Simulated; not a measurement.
**GaN (F-43m): P_N, q = 0**

One charge state (0) of a substitutional impurity in GaN (F-43m), run in a cell of 54 host atoms with 1 N taken out and 1 P put in.

Main program and level: unnamed code; plane-wave PAW DFT, r2SCAN; relaxation and single points of a defect supercell.

## Step 1: Set-up

The cell holds 54 atoms: 27 Ga, 26 N and 1 P. Cell: a = 9.542 Å, b = 9.542 Å, c = 9.542 Å, α = 60.0°, β = 60.0°, γ = 60.0°. It derives from GaN (space group F-43m). Nearest the centre at fractional (0.417, 0.417, 0.417): P28 at 0.00 Å, Ga29 at 1.95 Å, Ga45 at 1.95 Å, Ga33 at 1.95 Å, Ga27 at 1.95 Å, N46 at 3.18 Å, N34 at 3.18 Å, N16 at 3.18 Å.

Coordinates:

```xyz
54
Lattice="0.0000 6.7473 6.7473 6.7473 0.0000 6.7473 6.7473 6.7473 0.0000" Properties=species:S:1:pos:R:3 pbc="T T T"
Ga    0.0000    0.0000    0.0000
N     1.1245    1.1245    1.1245
Ga    2.2491    2.2491    0.0000
N     3.3736    3.3736    1.1245
Ga    4.4982    4.4982    0.0000
N     5.6227    5.6227    1.1245
Ga    2.2491    0.0000    2.2491
N     3.3736    1.1245    3.3736
Ga    4.4982    2.2491    2.2491
N     5.6227    3.3736    3.3736
Ga    6.7473    4.4982    2.2491
N     7.8718    5.6227    3.3736
Ga    4.4982    0.0000    4.4982
N     5.6227    1.1245    5.6227
Ga    6.7473    2.2491    4.4982
N     7.8718    3.3736    5.6227
Ga    8.9964    4.4982    4.4982
N    10.1209    5.6227    5.6227
Ga    0.0000    2.2491    2.2491
N     1.1245    3.3736    3.3736
Ga    2.2491    4.4982    2.2491
N     3.3736    5.6227    3.3736
Ga    4.4982    6.7473    2.2491
N     5.6227    7.8718    3.3736
Ga    2.2491    2.2491    4.4982
N     3.3736    3.3736    5.6227
Ga    4.4982    4.4982    4.4982
P     5.6227    5.6227    5.6227
Ga    6.7473    6.7473    4.4982
N     7.8718    7.8718    5.6227
Ga    4.4982    2.2491    6.7473
N     5.6227    3.3736    7.8718
Ga    6.7473    4.4982    6.7473
N     7.8718    5.6227    7.8718
Ga    8.9964    6.7473    6.7473
N    10.1209    7.8718    7.8718
Ga    0.0000    4.4982    4.4982
N     1.1245    5.6227    5.6227
Ga    2.2491    6.7473    4.4982
N     3.3736    7.8718    5.6227
Ga    4.4982    8.9964    4.4982
N     5.6227   10.1209    5.6227
Ga    2.2491    4.4982    6.7473
N     3.3736    5.6227    7.8718
Ga    4.4982    6.7473    6.7473
N     5.6227    7.8718    7.8718
Ga    6.7473    8.9964    6.7473
N     7.8718   10.1209    7.8718
Ga    4.4982    4.4982    8.9964
N     5.6227    5.6227   10.1209
Ga    6.7473    6.7473    8.9964
N     7.8718    7.8718   10.1209
Ga    8.9964    8.9964    8.9964
N    10.1209   10.1209   10.1209
```

The host's dielectric constants go in as inputs: 6.00 for the electrons alone, 10.56 with the ions, computed on the host (DFPT, PBEsol, on the r2SCAN cell), and a cell off the functional's own equilibrium shifts the ionic part.

The cell's shortest repeat is 9.5 Å.

## Step 2: Relaxation, r2SCAN

Each atom starts 0.05 Å or so off its site in a random direction: a symmetric start keeps its symmetry, and would miss off-centre moves and Jahn–Teller distortions. Forces are taken on a 2×2×2 shifted mesh.

q0.relax/input.yaml reads:

```yaml
crystal:
  lattice:
    - [0.0, 2.24909694, 2.24909694]
    - [2.24909694, 0.0, 2.24909694]
    - [2.24909694, 2.24909694, 0.0]
  atoms:
    - { symbol: Ga, position: [0.0, 0.0, 0.0] }
    - { symbol: "N", position: [0.25, 0.25, 0.25] }
  supercell: [3, 3, 3]
  defects: [{ substitution: { at: 27, symbol: P } }]
basis:
  ecutwfc: 500
  xc_grid: 2
hamiltonian:
  xc: r2scan
  pseudopotentials: { kind: paw, paw: { folder: soft_1 } }
kpoints:
  mp_grid: { grid: [2, 2, 2], shift: [0.5, 0.5, 0.5] }
scf:
  occupations: { method: fixed }
  max_iter: 100
output:
  forces: true
  charged_corrections: { epsilon: 6.0, static_epsilon: 10.56 }
relax:
  f_tol: 0.02
  max_steps: 80
  random_displacement: { amplitude: 0.05, seed: 8315 }
checkpoint:
  write: "../q0.relax.run"
  compress: false
  write_wavefunctions: true
  write_every: 100000
```

Run with:

```console
dft run input.yaml --threads 4 --pin off --max-ram 7536MiB --backend cpu --events-out ev --progress --plain --runs-dir out
```

Numbers of over 12 decimals in the logs are rounded to 6 here.

What it wrote:

```text
[... repeated set-up lines and file paths are left out, and long positions are rounded to six places ...]
Engine: dft, aarch64-unknown-linux-gnu
Pseudopotentials: kind: paw
Pseudopotential: Ga, paw, valence charge 13, recommended cutoff 500 eV (meta_gga), soft_1/Ga.paw
Pseudopotential: N, paw, valence charge 5, recommended cutoff 500 eV (meta_gga), soft_1/N.paw
Pseudopotential: P, paw, valence charge 5, recommended cutoff 500 eV (meta_gga), soft_1/P.paw
Functional definition: r2SCAN
  parameter k0 = 0.174
  parameter k1 = 0.065
  parameter a1 = 4.9479
  exchange = r2scan_x(k0 = k0, k1 = k1, a1 = a1)
  correlation = r2scan_c
Crystal: 54 atoms, lattice volume = 614.353 Å³
Basis set: ecut = 500 eV, 15593 PW (Γ), exchange–correlation on 144×144×144 points (8 copies of the dense FFT grid, shifted against one another)
Bands: 297, of which v1, the nominal top of the filled ones, is band 243 counted from 1 (242 counted from 0)
Symmetry: 1 space group operations
k-points: 4 of 8 (time reversal used)
Non-local potential: Ga, projectors of the file, l = 0: 2, l = 1: 2, l = 2: 3, l = 3: 1
Non-local potential: N, projectors of the file, l = 0: 2, l = 1: 2, l = 2: 1
Non-local potential: P, projectors of the file, l = 0: 2, l = 1: 2, l = 2: 1
PAW form: soft (Blöchl's): semilocal exchange-correlation on the pseudo side does not see the compensation charge
PAW frozen core: Ga, regenerated for the run's functional (the file was generated under x = pbe(κ = 0.804, μ = 0.219515), c = pbe(β = 0.066725))
PAW frozen core: N, regenerated for the run's functional (the file was generated under x = pbe(κ = 0.804, μ = 0.219515), c = pbe(β = 0.066725))
PAW frozen core: P, regenerated for the run's functional (the file was generated under x = pbe(κ = 0.804, μ = 0.219515), c = pbe(β = 0.066725))
PAW one-centre angular grid: Ga, 590 points (default); XC on 160 Gauss nodes
PAW one-centre angular grid: N, 302 points (default); XC on 160 Gauss nodes
PAW one-centre angular grid: P, 302 points (default); XC on 160 Gauss nodes
Initial density: superposition of atomic densities (chi_scale 0.1, normalization cell, long waves kept (reshape's long-wave potential 0.27 eV rms))
Initial wavefunctions: pseudopotential atomic-orbital guess
Functional: x = r2scan, c = r2scan; τ floored in thin density (d = 2e-4 eV/Å³)
SCF iter   1: F=—  HF=-113142.918616 eV  |F-HF|=—  |Δ(HF+E_count)|=         —  Δρ=1.13e-1  dr2=6.56e1  dr2_τ=7.42e0  ethr=3.10e-3  ⟨swp⟩=5.0  Hψ=3469  notcnv=0  defer=198
preconditioner: auto → Resta (q_TF=auto, 2.624 Å⁻¹)  ε∞=4.5  [insulator: Δε(μ)=3.370 eV  Ē_g=17.739 eV  n_scr=168 (ndim 8)  ℏωp=33.0 eV  f_vac=0.000  ε∞_Penn≈4.5]
SCF iter   2: F=—  HF=-113129.558279 eV  |F-HF|=—  |Δ(HF+E_count)|=    1.34e1  Δρ=5.14e-2  dr2=1.03e1  dr2_τ=9.17e-1  ethr=3.10e-3  ⟨swp⟩=3.0  Hψ=2292  notcnv=0  defer=207
SCF iter   3: F=—  HF=-113130.268042 eV  |F-HF|=—  |Δ(HF+E_count)|=   7.10e-1  Δρ=1.72e-2  dr2=1.54e0  dr2_τ=1.18e-1  ethr=2.12e-3  ⟨swp⟩=3.0  Hψ=1341  notcnv=0  defer=206
SCF iter   4: F=—  HF=-113130.182511 eV  |F-HF|=—  |Δ(HF+E_count)|=   8.55e-2  Δρ=3.70e-3  dr2=6.09e-2  dr2_τ=3.05e-3  ethr=3.17e-4  ⟨swp⟩=2.5  Hψ=2184  notcnv=0  defer=206
SCF iter   5: F=—  HF=-113130.227386 eV  |F-HF|=—  |Δ(HF+E_count)|=   4.49e-2  Δρ=2.26e-3  dr2=2.08e-2  dr2_τ=1.16e-3  ethr=1.25e-5  ⟨swp⟩=3.0  Hψ=1975  notcnv=0  defer=208
SCF iter   6: F=—  HF=-113130.212016 eV  |F-HF|=—  |Δ(HF+E_count)|=   1.54e-2  Δρ=3.97e-4  dr2=1.07e-3  dr2_τ=3.08e-5  ethr=4.28e-6  ⟨swp⟩=2.0  Hψ=1967  notcnv=0  defer=208
SCF iter   7: F=—  HF=-113130.212146 eV  |F-HF|=—  |Δ(HF+E_count)|=   1.30e-4  Δρ=1.43e-4  dr2=1.14e-4  dr2_τ=1.35e-5  ethr=2.19e-7  ⟨swp⟩=2.2  Hψ=2137  notcnv=0  defer=208
SCF iter   8: F=—  HF=-113130.212146 eV  |F-HF|=—  |Δ(HF+E_count)|=   7.83e-8  Δρ=5.31e-5  dr2=1.49e-5  dr2_τ=2.01e-6  ethr=2.35e-8  ⟨swp⟩=2.8  Hψ=2006  notcnv=0  defer=208
SCF iter   9: F=-113130.212148 eV  HF=-113130.212148 eV  |F-HF|=5.50e-7  |Δ(HF+E_count)|=   2.62e-6  Δρ=1.85e-5  dr2=1.80e-6  dr2_τ=1.56e-7  ethr=2.06e-9  ⟨swp⟩=4.0  Hψ=4008  notcnv=0
SCF 1 converged in 9 iterations: F = -113130.212148 eV  dr2 = 1.80e-6
  greatest PAW one-centre occupation: 0.994 electrons in one spin orbital (limit 2), on the Ga atom at site 8 (counted from 0), in its partial waves of l = 2
relax step   1: F+E_penalty+E_count = -113130.21214764 eV  Δ(F+E_penalty+E_count) = +0.000e0 eV  max|allowed force component| = 5.519e0 eV/Å  Δτ_max = 0.0000 Å  (9 SCF iters, dr2 threshold 1.00e-5 eV, accepted)
[... the SCF cycles and remarks between the steps are left out from here to the last step ...]
relax step   2: F+E_penalty+E_count = -113133.45306326 eV  Δ(F+E_penalty+E_count) = -3.241e0 eV  max|allowed force component| = 9.695e-1 eV/Å  Δτ_max = 0.1976 Å  (7 SCF iters, dr2 threshold 1.00e-4 eV, accepted)
relax step   3: F+E_penalty+E_count = -113133.84329146 eV  Δ(F+E_penalty+E_count) = -3.902e-1 eV  max|allowed force component| = 9.505e-2 eV/Å  Δτ_max = 0.0439 Å  (6 SCF iters, dr2 threshold 5.87e-5 eV, accepted)
relax step   4: F+E_penalty+E_count = -113133.84641040 eV  Δ(F+E_penalty+E_count) = -3.119e-3 eV  max|allowed force component| = 3.848e-3 eV/Å  Δτ_max = 0.0073 Å  (6 SCF iters, dr2 threshold 5.65e-7 eV, accepted)
iter 1 solved again at ethr=4.31e-11 eV; its pass at ethr=3.10e-3 eV (dr2=2.09e-7 eV) is discarded
SCF iter   1: F=—  HF=-113133.846411 eV  |F-HF|=—  |Δ(HF+E_count)|=         —  Δρ=5.72e-6  dr2=2.09e-7  dr2_τ=1.41e-8  ethr=4.31e-11  ⟨swp⟩=1.0  Hψ=3004  notcnv=0  defer=197
SCF iter   2: F=-113133.846411 eV  HF=-113133.846411 eV  |F-HF|=2.50e-9  |Δ(HF+E_count)|=   3.50e-8  Δρ=2.99e-6  dr2=6.45e-8  dr2_τ=2.09e-9  ethr=2.06e-11  ⟨swp⟩=2.0  Hψ=4119  notcnv=0
SCF 5 converged in 2 iterations: F = -113133.846411 eV  dr2 = 6.45e-8
relax step   5: F+E_penalty+E_count = -113133.84641051 eV  Δ(F+E_penalty+E_count) = -1.026e-7 eV  max|allowed force component| = 3.824e-3 eV/Å  Δτ_max = 0.0000 Å  (2 SCF iters, accepted)
NSCF: frozen V_eff on 4 k-points
the band table was solved once a step of the walk had ended and its energy, with any forces and stress, was formed, with the checks that follow a solve (4610 applications of the Hamiltonian). They found nothing against the state; [...]
iter 1 solved again at ethr=1.33e-11 eV; its pass at ethr=3.10e-3 eV (dr2=6.46e-8 eV) is discarded
SCF iter   1: F=—  HF=-113133.846411 eV  |F-HF|=—  |Δ(HF+E_count)|=         —  Δρ=2.99e-6  dr2=6.45e-8  dr2_τ=2.09e-9  ethr=1.33e-11  ⟨swp⟩=1.0  Hψ=3304  notcnv=0
SCF iter   2: F=-113133.846411 eV  HF=-113133.846411 eV  |F-HF|=3.87e-9  |Δ(HF+E_count)|=   7.25e-9  Δρ=1.97e-6  dr2=2.79e-8  dr2_τ=3.99e-10  ethr=1.33e-11  ⟨swp⟩=3.0  Hψ=3137  notcnv=0
SCF 6 converged in 2 iterations: F = -113133.846411 eV  dr2 = 2.79e-8
NSCF: frozen V_eff on 4 k-points
the band table was solved once a step of the walk had ended and its energy, with any forces and stress, was formed, with the checks that follow a solve (3559 applications of the Hamiltonian). They found nothing against the state; [...]
SCF converged after 2 iterations
Free energy (F): -113133.846411 eV
Harris-Foulkes:  -113133.846411 eV  (|F-HF|=3.87e-9)
Internal energy: -113133.846411 eV  (E = F + TS)
E sigma→0 (E₀):  -113133.846411 eV
Fermi energy:    9.924923 eV
--- Per-component energies (eV) ---
  E_band       = -323.693386
  E_kinetic    = 6457.518000
  E_local      = -38213.843113  (includes V_loc(G=0)·N_el)
  E_nonlocal   = -1435.614070
  E_hartree    = 24312.742518
  E_xc         = -3148.086336
  E_vxc        = -3777.735475  (∫ρ·V_xc dr)
  E_paw        = -58249.904709  (= ΣΔE_a)
  E_vpaw       = -12184.428991  (= ΣTr[D̂ρ^β])
  E_aug_tail   = 0.000528  (compensation charges beyond the density's cutoff)
  E_vtau       = 204.926348  (kinetic-family band-sum trace: ∫τ·v_τ [+ j·A + Jᵃ·Aᵃ] dr)
  E_ewald      = -42838.166939
  E_core_change = -18.492291  (= ΣΔE_core)
  E_smearing   = -0.000000  (= −TS)
  E_closure    = 0.000000  (closes the sum)
  Σ components = -113133.846411   (vs F -113133.846411, Δ=0.00e0)
--- Forces (eV/Å), atoms counted from 1 ---
  atom   1  Ga     0.00012353     0.00036757     0.00051940
  atom   2  N     -0.00068565     0.00009966    -0.00006742
  [... 9 atoms left out ...]
  atom  12  N      0.00027821    -0.00018181    -0.00018396
  [... 3 atoms left out ...]
  atom  16  N     -0.00016274    -0.00024245     0.00145087
  [... 10 atoms left out ...]
  atom  27  Ga    -0.00026496    -0.00194672    -0.00235848
  atom  28  P      0.00080941     0.00164551     0.00121170
  atom  29  Ga     0.00205532     0.00089050    -0.00285567
  atom  30  N      0.00085292     0.00005409     0.00102729
  [... 2 atoms left out ...]
  atom  33  Ga     0.00074832    -0.00379546     0.00043115
  atom  34  N     -0.00031253     0.00119327     0.00021177
  [... 10 atoms left out ...]
  atom  45  Ga    -0.00283008     0.00039778     0.00143708
  atom  46  N      0.00124339     0.00038791     0.00084935
  [... 8 atoms left out ...]
  max |Σ_I F_I| component: 1.57e-3 eV/Å
--- Band table (eV) ---
  k-point 0: bands = ["-7.1534", "-6.6826", "-6.5034", "-6.5034", [... 289 left out ...] "19.0678", "19.1057", "19.4019", "19.9782"]
  k-point 1: bands = ["-6.9693", "-6.8077", "-6.6556", "-6.5796", [... 289 left out ...] "18.7365", "18.8663", "19.1147", "19.4499"]
  [... further k-points left out ...]
--- Relaxed structure (5 steps of the walk, 5 accepted, 0 SCFs on fresh bases) ---
  F+E_penalty+E_count = -113133.84641051 eV   max|allowed force component| = 3.824e-3 eV/Å
  atoms:
    - { symbol: Ga, position: [-0.000282, 6.540287507642595e-5, 8.745955325352397e-5] }
    - { symbol: N, position: [0.083117, 0.083485, 0.083495] }
    [... 9 atoms left out ...]
    - { symbol: N, position: [0.077273, 0.417127, 0.755021] }
    [... 3 atoms left out ...]
    - { symbol: N, position: [0.077270, 0.755008, 0.417165] }
    [... 10 atoms left out ...]
    - { symbol: Ga, position: [0.323432, 0.323764, 0.323782] }
    - { symbol: P, position: [0.416355, 0.416738, 0.416734] }
    - { symbol: Ga, position: [0.323421, 0.323763, 0.695579] }
    - { symbol: N, position: [0.416781, 0.417124, 0.755006] }
    [... 2 atoms left out ...]
    - { symbol: Ga, position: [0.323421, 0.695584, 0.323803] }
    - { symbol: N, position: [0.416781, 0.755004, 0.417161] }
    [... 10 atoms left out ...]
    - { symbol: Ga, position: [0.695203, 0.323772, 0.323801] }
    - { symbol: N, position: [0.754635, 0.417132, 0.417151] }
    [... 8 atoms left out ...]
```

Wall time 5 min (4 threads of Arm Neoverse V1, shared host); peak memory 5.2 GiB; 20 min of CPU time.

Step by step:

| step | energy less that of the first step (eV) | largest force component (eV/Å) |
| --- | --- | --- |
| 1 | 0.0000 | 5.5191 |
| 2 | -3.2409 | 0.9695 |
| 3 | -3.6311 | 0.0950 |
| 4 | -3.6343 | 0.0038 |
| 5 | -3.6343 | 0.0038 |

The atoms that moved most (Å, from the sites as typed, ahead of the random displacement, the mean shift of all atoms taken out):

| atom | dx | dy | dz | length |
| --- | --- | --- | --- | --- |
| Ga33 | 0.130 | -0.130 | 0.130 | 0.225 |
| Ga27 | -0.130 | -0.130 | -0.130 | 0.225 |
| Ga29 | 0.130 | 0.130 | -0.130 | 0.225 |
| Ga45 | -0.130 | 0.130 | 0.130 | 0.225 |
| N34 | 0.036 | 0.006 | 0.036 | 0.051 |
| N26 | -0.036 | -0.036 | 0.005 | 0.051 |
| N16 | 0.036 | -0.036 | -0.005 | 0.051 |
| N24 | -0.006 | 0.036 | -0.036 | 0.051 |

The largest force component ends at 0.0038 eV/Å, within the tolerance of 0.02 eV/Å. The energy fell by 3.63 eV, counted from the randomly displaced start.

Neighbours of P28 at the end:

| atom | distance (Å) |
| --- | --- |
| Ga29 | 2.173 |
| Ga33 | 2.173 |
| Ga45 | 2.173 |
| Ga27 | 2.173 |
| N10 | 3.232 |
| N44 | 3.232 |
| N32 | 3.232 |
| N16 | 3.232 |
| N30 | 3.232 |
| N22 | 3.232 |
| N12 | 3.232 |
| N26 | 3.232 |
| N46 | 3.232 |
| N34 | 3.232 |
| N40 | 3.232 |
| N24 | 3.232 |

(Continued in part 2 of 2.)

[Logs are printed without paths, hosts, clocks, repeated set-up lines and the standing remarks that a program may print on its own settings, such as how far it seeks lower states.]

[Hosts, paths, dates, database ids (printed as entryN), source tags and the programs' standing remarks are cut or masked in the printed files.]

[A defect's name tells the site on which it was built; relaxed atoms can leave that site.]

[For some hosts the program warned that the k-mesh of the response run may be too coarse for force constants and the static dielectric constant; such warnings are not shown here.]
